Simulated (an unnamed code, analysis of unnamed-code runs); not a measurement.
# Charge state 0 of V_Si-V_C (Si site 2) basal in SiC (P6_3mc), part 2 of 2

How does the lattice of SiC (P6_3mc) respond to V_Si-V_C (Si site 2) basal at charge 0, and which states lie at the filling edge? The model is a cell of 256 host atoms with 1 Si and 1 C taken out.

unnamed code; plane-wave PAW DFT, PBE; relaxation and single points of a defect supercell.

So far: The structure; Relaxing the atoms, PBE.

### 3. Single point on the relaxed structure

Level of this step: plane-wave PAW DFT, PBE; single point of a neutral defect supercell on the structure relaxed with PBE (unnamed code).

Defect states can disperse in a cell of this size, so the energy is taken again at a 2×2×2 shifted mesh, on the relaxed structure. This run also reports how far each state near the gap is spread, and the spin density at the nuclei.

The sampling is now a 2×2×2 shifted mesh.

File q0_M2.point/input.yaml:

```yaml
crystal:
  checkpoint: "../q0_M2.relax_smeared.run"
  host: checkpoint
basis:
  ecutwfc: 420
  xc_grid: 2
hamiltonian:
  xc: pbe
kpoints:
  mp_grid: { grid: [2, 2, 2], shift: [0.5, 0.5, 0.5] }
magnetization:
  spin_polarized: true
  initial_magnetization: 2
  spin_locking: { lock_magnetization: hard }
scf:
  occupations: { method: fermi_dirac, width: 0.01 }
  max_iter: 60
output:
  forces: true
  eigenvalues: true
  charged_corrections:
    epsilon: [7.02, 7.02, 7.32]
    static_epsilon: [10.34, 10.34, 11.03]
    defect_position: [0.291667, 0.333333, 0.609302]
  eigenstates: { localisation: true }
  populations: true
  efg: {}
  band_densities: [{ bands: [v1, v1] }, { bands: [c1, c1] }]
  write_density: true
  write_potential: true
  volumetric_format: npy
checkpoint:
  read: "../q0_M2.relax_smeared.run"
  write: "../q0_M2.point.run"
  compress: false
  write_wavefunctions: false
  write_every: 100000
```

Run with:

```sh
$ dft run input.yaml --threads 12 --pin off --max-ram 56524MiB --backend cuda --events-out ev --progress --plain --runs-dir out --max-vram 78GiB
```

Output:

```text
crystal.checkpoint: the structure is that of <dir>, a `relax` run, at its step 6: its result, under pbe at a charge of 0 e; 254 atoms read, 0 with a starting moment; crystal.structure_sha256 for this  [...]
[...]
Crystal: 254 atoms, lattice volume = 2687.416 Å³
Basis set: ecut = 420 eV, 52633 PW (Γ), exchange–correlation on 180×180×288 points (8 copies of the dense FFT grid, shifted against one another)
Bands: 763, of which v1, the nominal top of the filled ones, is band 508 counted from 1 (507 counted from 0)
[...]
SCF iter   2: F=—  HF=-112662.179005 eV  |F-HF|=—  |Δ(HF+E_count)|=   2.67e-2  Δρ=7.79e-4 (↑7.58e-4 ↓7.79e-4)  dr2=5.76e-2  dr2_m=3.98e-4  M=2.000 μB ∫|m|=2.165 μB  β_m=0.52  ethr=1.44e-5  ⟨swp⟩=1.5   [...]
[...]
SCF iter   5: F=—  HF=-112662.168449 eV  |F-HF|=—  |Δ(HF+E_count)|=   4.67e-3  Δρ=1.83e-5 (↑1.36e-5 ↓1.83e-5)  dr2=3.20e-5  dr2_m=9.03e-7  M=2.000 μB ∫|m|=2.162 μB  β_m=0.79  ethr=2.46e-8  ⟨swp⟩=2.0   [...]
SCF iter   6: F=—  HF=-112662.167931 eV  |F-HF|=—  |Δ(HF+E_count)|=   5.18e-4  Δρ=6.93e-6 (↑6.93e-6 ↓6.44e-6)  dr2=5.43e-6  dr2_m=2.80e-8  M=2.000 μB ∫|m|=2.162 μB  β_m=0.83  ethr=3.15e-9  ⟨swp⟩=2.9   [...]
[...]
SCF 1 converged in 8 iterations: F = -112662.167932 eV  dr2 = 4.08e-8
[...]
SCF converged after 8 iterations
[...]
spilling = 0.009764 (of n_electrons = 1016.000000)
--- Band densities, each state counted as filled ---
[...]
```

Wall time 52 s (1 × NVIDIA GB200 with 12 threads of Arm Neoverse V2, shared host); peak memory 9.7 GiB.

Under PBE at a 2×2×2 shifted mesh the largest force component on this structure is 0.18 eV/Å, so it isn't at rest in these settings.

From eigenstates.tsv, first k-point; energies on the run's zero. The participation number counts the atoms that a state is spread over, of 254; bands count from 0.

| spin | band | energy (eV) | occupation | participation | largest share on | share |
| --- | --- | --- | --- | --- | --- | --- |
| down | 501 | 8.829 | 1.00 | 165.7 | C173 | 0.01 |
| down | 502 | 8.872 | 1.00 | 164.8 | C48 | 0.01 |
| down | 503 | 8.906 | 1.00 | 172.2 | C47 | 0.01 |
| down | 504 | 8.991 | 1.00 | 173.3 | C237 | 0.01 |
| down | 505 | 9.029 | 1.00 | 158.1 | C172 | 0.01 |
| down | 506 | 9.495 | 1.00 | 11.7 | C107 | 0.17 |
| down | 507 | 10.484 | 0.00 | 8.7 | C107 | 0.23 |
| down | 508 | 10.579 | 0.00 | 8.6 | C93 | 0.24 |
| down | 509 | 11.270 | 0.00 | 11.1 | Si84 | 0.21 |
| down | 510 | 11.331 | 0.00 | 11.6 | Si74 | 0.23 |
| down | 511 | 12.031 | 0.00 | 209.6 | Si51 | 0.01 |
| up | 503 | 8.894 | 1.00 | 173.3 | C47 | 0.01 |
| up | 504 | 8.961 | 1.00 | 68.2 | C93 | 0.08 |
| up | 505 | 8.980 | 1.00 | 125.4 | C171 | 0.05 |
| up | 506 | 9.024 | 1.00 | 161.0 | C172 | 0.01 |
| up | 507 | 9.616 | 1.00 | 9.3 | C93 | 0.22 |
| up | 508 | 9.717 | 1.00 | 9.2 | C171 | 0.21 |
| up | 509 | 11.244 | 0.00 | 11.1 | Si84 | 0.21 |
| up | 510 | 11.286 | 0.00 | 11.2 | Si74 | 0.22 |
| up | 511 | 12.027 | 0.00 | 210.0 | Si51 | 0.01 |
| up | 512 | 12.061 | 0.00 | 217.0 | Si112 | 0.01 |
| up | 513 | 12.183 | 0.00 | 241.1 | Si194 | 0.01 |

Under PBE at the first k-point of a 2×2×2 shifted mesh, the highest filled state is spin up, spread over 9 of 254 atoms, and the lowest empty one, 0.77 eV above it, is spin down, spread over 9 of 254 atoms.

The largest moments in the atoms' spheres: C93 0.29, C171 0.27, C107 0.27, C45 0.03, C235 0.03, C92 0.02 μB.

Contact couplings A = (2/3) μ0 ge μB gN μN ρs / (2S h), for each element's most abundant magnetic isotope:

| atom | isotope | distance from the centre (Å) | contact spin density (e/Å³) | A (MHz) |
| --- | --- | --- | --- | --- |
| C171 | 13C | 2.52 | 0.631 | 52.5 |
| C107 | 13C | 2.52 | 0.629 | 52.4 |
| C93 | 13C | 2.56 | 0.615 | 51.2 |
| Si167 | 29Si | 3.69 | -0.147 | 9.7 |
| Si103 | 29Si | 3.69 | -0.147 | 9.7 |
| Si168 | 29Si | 3.90 | -0.143 | 9.4 |
| Si104 | 29Si | 3.90 | -0.143 | 9.4 |
| Si89 | 29Si | 2.97 | -0.127 | 8.4 |
| Si162 | 29Si | 3.21 | -0.116 | 7.7 |
| Si98 | 29Si | 3.21 | -0.116 | 7.6 |

### 4. Outcome

```
charge                                                                 : 0
total moment                                                           : 2.00 μB, locked in the input
energy gained in the first finished relaxation of this state as set up : 8.46 eV, from the randomly displaced start
largest displacement from the ideal sites                              : 0.17 Å
atoms nearest to the centre                                            : Si 2.40, Si 2.41, Si 2.42, C 2.52, C 2.52, C 2.56 Å
highest filled state at the first k-point                              : spin up, spread over 9 of 254 atoms
lowest empty state at the first k-point                                : 0.77 eV above it, spin down, spread over 9 of 254 atoms
```

What this shows: At charge 0 the cell relaxes by 8.46 eV from its start (a figure that depends in part on that start) in its first finished relaxation; after the last one (PBE) atoms stand up to 0.17 Å from the ideal sites; at the first k-point the highest filled state is spread over 9 of 254 atoms and the lowest empty one lies 0.77 eV above it. place-levels (PBE) holds charge 0 at 2 μB. The energy fell by 8.462 eV from the randomly displaced start; against the sites as typed, C93 ends farthest off, by 0.17 Å, once the mean shift is taken out. Keep in mind: PBE makes the gap too small and tends to spread out bound carriers; force components of up to 0.18 eV/Å remain in a run at the final settings.

[Logs are printed without paths, hosts, clocks, repeated set-up lines and the standing remarks that a program may print on its own settings, such as how far it seeks lower states.]

[Hosts, paths, dates, database ids (printed as entryN), source tags and the programs' standing remarks are cut or masked in the printed files.]

[A defect's name tells the site on which it was built; relaxed atoms can leave that site.]

[For some hosts the program warned that the k-mesh of the response run may be too coarse for force constants and the static dielectric constant; such warnings are not shown here.]
